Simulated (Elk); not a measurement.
# CdSe (Cadmoselite): what the settings do to the optical spectrum

Aim: to see which settings the spectrum of CdSe (Cadmoselite) depends on, and what each costs. The cell comes from an older database entry, whose edges can differ from later determinations, mostly by under a per cent.

Calculated with Elk 11.2.3 (patched build); DFT, PBE, all-electron APW+lo, Dirac cores, scalar-relativistic bands, independent-particle optical response without local fields.

The database entry behind the starting cell differs from later determinations by our own check (inner coordinate of an old entry), so it need not match the best structure at ambient conditions.

## 1. Starting point

Symmetry: P6_3mc, No. 186, hexagonal system. The conventional cell has a = 4.300 Å, b = 4.300 Å, c = 7.020 Å, α = 90.00°, β = 90.00°, γ = 120.00°. Cd has 4 Se at 2.61 to 2.70 Å nearest. Nearest to Se lie 4 Cd at 2.61 to 2.70 Å. Farther neighbours and most contacts between anions are not listed.

## 2. Ground state

First the ground state: is it a metal or has it a gap?

This step: DFT, PBE, all-electron APW+lo, Dirac cores, scalar-relativistic bands, ground state (Elk 11.2.3 (patched build)).

File elk.in:

```
tasks
  0
  120

xctype
  20

nempty
  14

lorbcnd
  .true.

rgkmax
  7.0

swidth
  0.0018375

maxscl
  100

epsengy
  1e-05

sppath
  './'

avec
  8.125822335920 0.000000000000 0.000000000000
  -4.062911167960 7.037168569546 0.000000000000
  0.000000000000 0.000000000000 13.265877394873

atoms
  2
  'Cd.in'
  2
  0.666666666667 0.333333333333 0.500000000000   0.000 0.000 0.000
  0.333333333333 0.666666666667 0.000000000000   0.000 0.000 0.000
  'Se.in'
  2
  0.666666666667 0.333333333333 0.885000000000   0.000 0.000 0.000
  0.333333333333 0.666666666667 0.385000000000   0.000 0.000 0.000

ngridk
  9 9 5
```

Started as:

```sh
$ OMP_NUM_THREADS=4 elk
```

Numbers of over 12 decimals in the logs are rounded to 6 here.

What it wrote:

```text
┌─────────────────────────┐
│ Elk code version 11.2.3 │
└─────────────────────────┘

All units are atomic (Hartree, Bohr, etc.)

┌─────────────────────────────────────────────────┐
│ Ground-state run starting from atomic densities │
└─────────────────────────────────────────────────┘

Lattice vectors :
   8.125822336       0.000000000       0.000000000
  -4.062911168       7.037168570       0.000000000
   0.000000000       0.000000000       13.26587739

Reciprocal lattice vectors :
  0.7732368550      0.4464285064      -0.000000000
[...]
muffin-tins (core leakage)
  species : 1 (Cd)
[...]
species : 2 (Se)
   atom 1                    :    32.37469322     (  0.8421362048E-04)
   atom 2                    :    32.37469322     (  0.8421362048E-04)
 total in muffin-tins        :    157.7993436
 total calculated charge     :    163.9986938
 total charge                :    164.0000000
 error                       :   0.1306228244E-02

┌──────────────────────────────┐
│ Self-consistent loop stopped │
└──────────────────────────────┘

Warning : core states of species 1 leak from the muffin-tin :   0.3371663610E-03

Wrote STATE.OUT
[key lines of the parts left out:]
total energy                :     -16052.584936182
```

The job ended after 83 s (4 threads of Arm Neoverse V2, shared host; peak memory 0.25 GiB; 5.3 min of CPU time).

This step gave:

- total energy: -16053 Ha
- Fermi energy: 3.113 eV
- DOS at the Fermi level: 5.01e-4 states/eV/cell
- gap on the k-mesh: 0.6877 eV
- direct gap on the mesh: 0.6877 eV

There is a gap, 0.69 eV on this mesh (points off the mesh can give less), so no carriers' term is needed.

## 3. Independent particles

With the density converged, the vertical transitions are summed over the zone.

This step: DFT, PBE, all-electron APW+lo, Dirac cores, scalar-relativistic bands, independent-particle optical response without local fields (Elk 11.2.3 (patched build)).

Changes to elk.in since step 2:

```diff
@@ -1,4 +1,7 @@
 tasks
-  0
-  120
+  121
+
+optcomp
+  1 1
+  3 3
 
@@ -17,9 +20,7 @@
 swidth
-  0.0018375
+  0.0036749
 
-maxscl
-  100
-
-epsengy
-  1e-05
+wplot
+  400 100 0
+  0.0 0.80849
```

Started as:

```sh
$ OMP_NUM_THREADS=4 elk
```

What it wrote:

```text
┌─────────────────────────────────┐
│ Elk code version 11.2.3 started │
└─────────────────────────────────┘

Info(readinput): the functional depends on the density's gradient
 muffin-tin radial points multiplied by    2.00000
 (not where nrmtscf is given)

┌────────────────────┐
│ Current task : 121 │
└────────────────────┘
Info(checkmt): changed muffin-tin radius of species 1 (Cd) from   2.6000 to   2.5393
Info(checkmt): changed muffin-tin radius of species 2 (Se) from   2.4000 to   2.3440

Info(findsymcrys): atomic basis shift (lattice) :
  0.3333333333      0.6666666667      0.5000000000
See GEOMETRY.OUT for new atomic positions

Info(dielectric):
 dielectric tensor written to EPSILON_ij.OUT
 optical conductivity written to SIGMA_ij.OUT
 for components
  i = 1, j = 1
  i = 3, j = 3

┌──────────────────┐
│ Elk code stopped │
└──────────────────┘
```

It took 5 s on 4 threads; peak memory 0.05 GiB; 20 s of CPU time.

Numbers from this step:

| Item | Value |
| --- | --- |
| electronic dielectric constant ε∞, mean over x, y and z (by symmetry where fewer were run) | 9.041 |

The Im ε has structure finer than the step of the table below, so its rows give means over 0.5 eV, whole bins alone (the curve runs from 0 to 21.9 eV). Peaks (eV: height): E ∥ x 0.72: 5.68, 1.60: 4.03, 3.03: 5.37, 3.85: 7.96, 4.51: 10.4, 5.06: 7.84, 6.22: 9.70; E ∥ z 0.72: 6.16, 1.60: 5.35, 3.63: 10.0, 4.13: 13.2, 5.06: 6.36, 6.22: 9.96, 7.59: 6.76.

Sum at mesh points, not converged in k; values under the direct gap are tails of Lorentzian lines. The Im ε by photon energy; means over each step:

```
photon energy (eV)  E ∥ x  E ∥ z
               0.5   2.27   2.28
               1.0   1.25   1.39
               1.5   2.12   2.58
               2.0   1.95   1.37
               2.5   2.47   2.54
               3.0   4.36   3.64
               3.5   5.51   5.32
               4.0   6.69   9.32
               4.5   8.73   9.07
               5.0   6.90   5.25
               5.5   5.81   4.66
               6.0   8.50   8.23
               6.5   7.50   8.37
               7.0   6.57   5.01
               7.5   6.07   6.12
               8.0   3.75   3.60
               8.5   2.85   2.88
               9.0   2.32   2.38
               9.5   1.85   2.10
              10.0   1.49   1.65
              10.5   1.49   1.26
              11.0   1.45   1.34
              11.5   1.09   1.06
              12.0  0.813  0.912
              12.5  0.815  0.876
              13.0  0.870  0.826
              13.5  0.792  0.794
              14.0  0.887  0.998
              14.5  0.700  0.774
              15.0  0.681  0.643
              15.5  0.681  0.720
              16.0  0.544  0.549
              16.5  0.462  0.437
              17.0  0.509  0.494
              17.5  0.529  0.459
              18.0  0.413  0.382
              18.5  0.388  0.402
              19.0  0.461  0.456
              19.5  0.433  0.466
              20.0  0.421  0.473
              20.5  0.431  0.491
              21.0  0.429  0.482
              21.5  0.381  0.413
```

## 4. RPA with local fields

The induced potential is part of this response.

This step: DFT, PBE, all-electron APW+lo, Dirac cores, scalar-relativistic bands, RPA, optical limit (Elk 11.2.3 (patched build)).

Changes to elk.in since step 3:

```diff
@@ -1,3 +1,9 @@
 tasks
-  121
+  320
+
+fxctype
+  1
+
+gmaxrf
+  2.2
```

Started as:

```sh
$ OMP_NUM_THREADS=4 elk
```

What it wrote:

```text
┌─────────────────────────────────┐
│ Elk code version 11.2.3 started │
└─────────────────────────────────┘

Info(readinput): the functional depends on the density's gradient
 muffin-tin radial points multiplied by    2.00000
 (not where nrmtscf is given)

┌────────────────────┐
│ Current task : 320 │
└────────────────────┘
Info(checkmt): changed muffin-tin radius of species 1 (Cd) from   2.6000 to   2.5393
Info(checkmt): changed muffin-tin radius of species 2 (Se) from   2.4000 to   2.3440

Info(findsymcrys): atomic basis shift (lattice) :
  0.3333333333      0.6666666667      0.5000000000
See GEOMETRY.OUT for new atomic positions
```

Run time: 18 min. Hardware: 4 threads; peak memory 0.22 GiB.

The run was cut off at its time limit.

## 5. ALDA kernel

ALDA on top of RPA lets exchange and correlation respond too.

This step: DFT, PBE, all-electron APW+lo, Dirac cores, scalar-relativistic bands, linear-response TDDFT with the ALDA kernel, optical limit (Elk 11.2.3 (patched build)).

Changes to elk.in since step 4:

```diff
@@ -4,3 +4,3 @@
 fxctype
-  1
+  3
```

Started as:

```sh
$ OMP_NUM_THREADS=4 elk
```

What it wrote:

```text
┌─────────────────────────────────┐
│ Elk code version 11.2.3 started │
└─────────────────────────────────┘

Info(readinput): the functional depends on the density's gradient
 muffin-tin radial points multiplied by    2.00000
 (not where nrmtscf is given)

Info(elk): several copies of Elk may be running in this path
(this could be intentional, or result from a previous crash,
 or arise from an incorrect MPI compilation)

┌────────────────────┐
│ Current task : 320 │
└────────────────────┘
Info(checkmt): changed muffin-tin radius of species 1 (Cd) from   2.6000 to   2.5393
Info(checkmt): changed muffin-tin radius of species 2 (Se) from   2.4000 to   2.3440

Info(findsymcrys): atomic basis shift (lattice) :
  0.3333333333      0.6666666667      0.5000000000
See GEOMETRY.OUT for new atomic positions
```

Run time: 18 min. Hardware: 4 threads; peak memory 0.22 GiB.

The run was cut off at its time limit.

## 6. Loss at finite momentum

The inverse dielectric function at finite momentum is what electrons and inelastic X-rays measure.

This step: DFT, PBE, all-electron APW+lo, Dirac cores, scalar-relativistic bands, RPA, finite momentum transfer (Elk 11.2.3 (patched build)).

Changes to elk.in since step 5:

```diff
@@ -4,3 +4,3 @@
 fxctype
-  3
+  1
 
@@ -9,5 +9,4 @@
 
-optcomp
-  1 1
-  3 3
+vecql
+  0.222222222222 0.000000000000 0.000000000000
 
@@ -30,3 +29,3 @@
   400 100 0
-  0.0 0.80849
+  0.0 1.10248
```

Started as:

```sh
$ OMP_NUM_THREADS=4 elk
```

What it wrote:

```text
┌─────────────────────────────────┐
│ Elk code version 11.2.3 started │
└─────────────────────────────────┘

Info(readinput): the functional depends on the density's gradient
 muffin-tin radial points multiplied by    2.00000
 (not where nrmtscf is given)

┌────────────────────┐
│ Current task : 320 │
└────────────────────┘
Info(checkmt): changed muffin-tin radius of species 1 (Cd) from   2.6000 to   2.5393
Info(checkmt): changed muffin-tin radius of species 2 (Se) from   2.4000 to   2.3440

Info(findsymcrys): atomic basis shift (lattice) :
  0.3333333333      0.6666666667      0.5000000000
See GEOMETRY.OUT for new atomic positions
```

Wall time 18 min (4 threads); peak memory 0.22 GiB.

The run was cut off at its time limit.

## 7. Summary of results

```yaml
electronic_dielectric_constant_eps_infinity_mean_over_x_y_and_z_by_symmetry_where_fewer_were_run_independent_particles: 9.04
```

On the mesh the gap is 0.69 eV and the least direct gap 0.69 eV. Excitons and phonon-assisted transitions are missing, and so are local fields; PBE gaps are as a rule too small, which pulls the onset down and ε∞ up. In the base run the sum runs over mesh points 0.19 Å⁻¹ apart with no interpolation, so peaks are partly noise of the mesh; over so small a direct gap single mesh points weigh heavily, so ε∞, n and their changes from run to run can be far off. Besides steps told in other documents, this task had 3 steps that ran out of time; those not told in a step above aren't shown.

[Machine, clock and banner lines and Python warnings are left out of the logs.]

[Logs are printed without paths, hosts, clocks, repeated set-up lines and the standing remarks that a program may print on its own settings, such as how far it seeks lower states.]

[Hosts, paths, dates, database ids (printed as entryN), source tags and the programs' standing remarks are cut or masked in the printed files.]
